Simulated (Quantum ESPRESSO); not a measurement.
# BaFeO3: energy against a fixed spin moment, part 2 of 2

Wanted: E(M) for BaFeO3 from a parallel start.

Quantum ESPRESSO 7.5; PBE with U = 4.5 eV on Fe d (ortho-atomic projectors); plane waves with GBRV 1.5 PBE potentials, no spin-orbit coupling.

So far, absolute magnetization (μB): step 2 (No moment imposed) 4.49; step 3 (moment fixed at 0 μB) 0.015.

The database entry behind the starting cell differs from later determinations by our own check (an axis about 1.3 % long against later determinations), so it need not match the best structure at ambient conditions.

## Step 4: Moment fixed at 0.72 μB

File pw.in:

```
&CONTROL
  calculation = 'scf'
  prefix = 'pwscf'
  outdir = './tmp'
  pseudo_dir = './pseudo'
  disk_io = 'nowf'
  tprnfor = .true.
  tstress = .true.
/
&SYSTEM
  ibrav = 0
  celldm(1) = 8
  nat = 5
  ntyp = 3
  ecutwfc = 40
  ecutrho = 280
  nbnd = 34
  occupations = 'smearing'
  smearing = 'fd'
  degauss = 0.00734986
  nspin = 2
  starting_magnetization(1) = 0
  starting_magnetization(2) = 0.045
  starting_magnetization(3) = 0
  tot_magnetization = 0.72
/
&ELECTRONS
  conv_thr = 1d-08
  electron_maxstep = 150
  mixing_beta = 0.3
/
ATOMIC_SPECIES
Ba    137.3270 ba_pbe_v1.uspp.F.UPF
Fe     55.8450 fe_pbe_v1.5.uspp.F.UPF
O      15.9990 o_pbe_v1.2.uspp.F.UPF
CELL_PARAMETERS alat
   0.9495873776244    0.0000000000000    0.0000000000000
   0.0000000000000    0.9495873776244    0.0000000000000
   0.0000000000000    0.0000000000000    0.9495873776244
ATOMIC_POSITIONS crystal
Ba      0.0000000000    0.0000000000    0.0000000000
Fe      0.5000000000    0.5000000000    0.5000000000
O       0.5000000000    0.5000000000    0.0000000000
O       0.0000000000    0.5000000000    0.5000000000
O       0.5000000000    0.0000000000    0.5000000000
K_POINTS automatic
6 6 6 0 0 0
HUBBARD {ortho-atomic}
U Fe-3d 4.5000
```

Run with:

```console
$ OMP_NUM_THREADS=1 mpirun -n 2 pw.x -nk 2 -in pw.in > pw.out
```

The log of the run:

```text
     [... lines left out ...]
Program PWSCF v.7.5 starts
     [... lines left out ...]
     number of atoms/cell      =            5
     [... lines left out ...]
     number of electrons       =        44.00 (up:  22.36, down:  21.64)
     number of Kohn-Sham states=           34
     kinetic-energy cutoff     =      40.0000  Ry
     charge density cutoff     =     280.0000  Ry
     scf convergence threshold =      1.0E-08
     [... lines left out ...]
     48 Sym. Ops., with inversion, found
     [... lines left out ...]
     number of k points=    20  Fermi-Dirac smearing, width (Ry)=  0.0073
     [... lines left out ...]
     iteration # 16     ecut=    40.00 Ry     beta= 0.30
     [... lines left out ...]
     Magnetic moment per site  (integrated on atomic sphere of radius R)
     atom   1 (R=0.277)  charge=  6.8811  magn=  0.0061
     atom   2 (R=0.196)  charge= 13.1269  magn=  0.9004
     atom   3 (R=0.196)  charge=  5.4045  magn= -0.0751
     atom   4 (R=0.196)  charge=  5.4045  magn= -0.0751
     atom   5 (R=0.196)  charge=  5.4045  magn= -0.0751
     [... lines left out ...]
     Tr[ns(  2)] (up, down, total) =   3.53200  2.57184  6.10384
     [... lines left out ...]
     the spin up/dw Fermi energies are     9.4226   10.0520 ev
!    total energy              =    -417.41254058 Ry
     estimated scf accuracy    <          9.8E-10 Ry
     smearing contrib. (-TS)   =      -0.01687768 Ry
     [... lines left out ...]
     total magnetization       =     0.72 Bohr mag/cell
     absolute magnetization    =     1.24 Bohr mag/cell
     convergence has been achieved in  16 iterations
     [... lines left out ...]
     Total force =     0.000000     Total SCF correction =     0.000000
     [... lines left out ...]
          total   stress  (Ry/bohr**3)                   (kbar)     P=      -77.59
     [... lines left out ...]
```

It took 78 s on 2 MPI ranks of Arm Neoverse N1, shared host; peak memory 0.43 GiB; 2.5 min of CPU time.

Spin moment in the atom's sphere by atom:

| atom | spin moment in the atom's sphere (μB) |
| --- | --- |
| Ba1 | 0.006 |
| Fe2 | 0.900 |
| O3 | -0.075 |
| O4 | -0.075 |
| O5 | -0.075 |

Read from the output:

```
magnetization                                 : 0.72 μB
absolute magnetization                        : 1.236 μB
half the difference of the two Fermi energies : -314.7 meV
```

## Step 5: Moment fixed at 1.439 μB

Changes to pw.in since step 4:

```diff
@@ -16,3 +16,3 @@
   ecutrho = 280
-  nbnd = 34
+  nbnd = 35
   occupations = 'smearing'
@@ -22,5 +22,5 @@
   starting_magnetization(1) = 0
-  starting_magnetization(2) = 0.045
+  starting_magnetization(2) = 0.0899
   starting_magnetization(3) = 0
-  tot_magnetization = 0.72
+  tot_magnetization = 1.439
 /
```

The log of the run:

```text
     [... lines left out ...]
Program PWSCF v.7.5 starts
     [... lines left out ...]
     number of atoms/cell      =            5
     [... lines left out ...]
     number of electrons       =        44.00 (up:  22.72, down:  21.28)
     number of Kohn-Sham states=           35
     kinetic-energy cutoff     =      40.0000  Ry
     charge density cutoff     =     280.0000  Ry
     scf convergence threshold =      1.0E-08
     [... lines left out ...]
     48 Sym. Ops., with inversion, found
     [... lines left out ...]
     number of k points=    20  Fermi-Dirac smearing, width (Ry)=  0.0073
     [... lines left out ...]
     iteration # 17     ecut=    40.00 Ry     beta= 0.30
     [... lines left out ...]
     Magnetic moment per site  (integrated on atomic sphere of radius R)
     atom   1 (R=0.277)  charge=  6.8876  magn=  0.0021
     atom   2 (R=0.196)  charge= 13.1546  magn=  2.1866
     atom   3 (R=0.196)  charge=  5.3983  magn= -0.2826
     atom   4 (R=0.196)  charge=  5.3983  magn= -0.2826
     atom   5 (R=0.196)  charge=  5.3983  magn= -0.2826
     [... lines left out ...]
     Tr[ns(  2)] (up, down, total) =   4.24021  1.85939  6.09960
     [... lines left out ...]
     the spin up/dw Fermi energies are     9.4730   11.2520 ev
!    total energy              =    -417.43702361 Ry
     estimated scf accuracy    <          3.4E-09 Ry
     smearing contrib. (-TS)   =      -0.01555827 Ry
     [... lines left out ...]
     total magnetization       =     1.44 Bohr mag/cell
     absolute magnetization    =     3.30 Bohr mag/cell
     convergence has been achieved in  17 iterations
     [... lines left out ...]
     Total force =     0.000000     Total SCF correction =     0.000000
     [... lines left out ...]
          total   stress  (Ry/bohr**3)                   (kbar)     P=      -36.72
     [... lines left out ...]
```

Elapsed: 86 s, on 2 MPI ranks; peak memory 0.43 GiB.

Numbers from this step:

| Property | Result |
| --- | --- |
| magnetization | 1.439 μB |
| absolute magnetization | 3.297 μB |
| half the difference of the two Fermi energies | -889.5 meV |
| largest moment | 2.187 μB |

## Step 6: All moments

The runs not shown differ in the target, the start and the number of states alone. The point at 4.26 μB is the free run, entered with slope zero.

Table of energy over the lowest by total spin moment:

| total spin moment (μB a cell) | energy over the lowest (meV a cell) |
| --- | --- |
| 0.00 | 2841 |
| 0.72 | 2686 |
| 1.44 | 2353 |
| 2.16 | 1647 |
| 2.88 | 949 |
| 3.60 | 301 |
| 4.26 | 0 |
| 4.32 | 0.397 |
| 5.04 | 116 |
| 5.76 | 446 |

The dE/dM by total spin moment:

| total spin moment (μB a cell) | dE/dM (meV/μB) |
| --- | --- |
| 0.00 | -2.31 |
| 0.72 | -315 |
| 1.44 | -889 |
| 2.16 | -995 |
| 2.88 | -953 |
| 3.60 | -814 |
| 4.26 | 0 |
| 4.32 | 14.9 |
| 5.04 | 333 |
| 5.76 | 608 |

Largest site moment against total spin moment:

| total spin moment (μB a cell) | largest site moment (μB) |
| --- | --- |
| 0.00 | 0.00701 |
| 0.72 | 0.900 |
| 1.44 | 2.19 |
| 2.16 | 2.75 |
| 2.88 | 3.20 |
| 3.60 | 3.56 |
| 4.26 | 3.72 |
| 4.32 | 3.72 |
| 5.04 | 3.82 |
| 5.76 | 3.95 |

## Step 7: Results

| Item | Value |
| --- | --- |
| moment of the free run | 4.26 μB a cell |
| energy at zero total moment | 2841 meV a cell over the lowest |
| ΔE/ΔM² from the lowest point to 5.04 and to 3.60 μB | 193 and 677 meV/μB² |

In words: At zero total moment the site moments vanish, so the 2841 meV a cell is the energy of forming them, the change of the Hubbard energy included. The points show one minimum alone. The cell holds one seeded atom, so opposed orders, which may lie lower, cannot form in it. Energies are free energies at an electronic temperature of 1160 K, which lowers moments and differences where the moments are itinerant. The smearing term is large for its width, so states at the Fermi level are partly filled: at this level the cell is a metal or has a gap of a few widths at most.

[Logs and program files are shortened in this print: banners, set-up blocks, solver, clock and traceback lines can be left out without a mark of their own.]

[Logs are printed without paths, hosts, clocks, repeated set-up lines and the standing remarks that a program may print on its own settings, such as how far it seeks lower states.]

[Hosts, paths, dates, database ids (printed as entryN), source tags and the programs' standing remarks are cut or masked in the printed files.]

[Where a cell is said to come from a database of computed structures, the database is the Materials Project.]
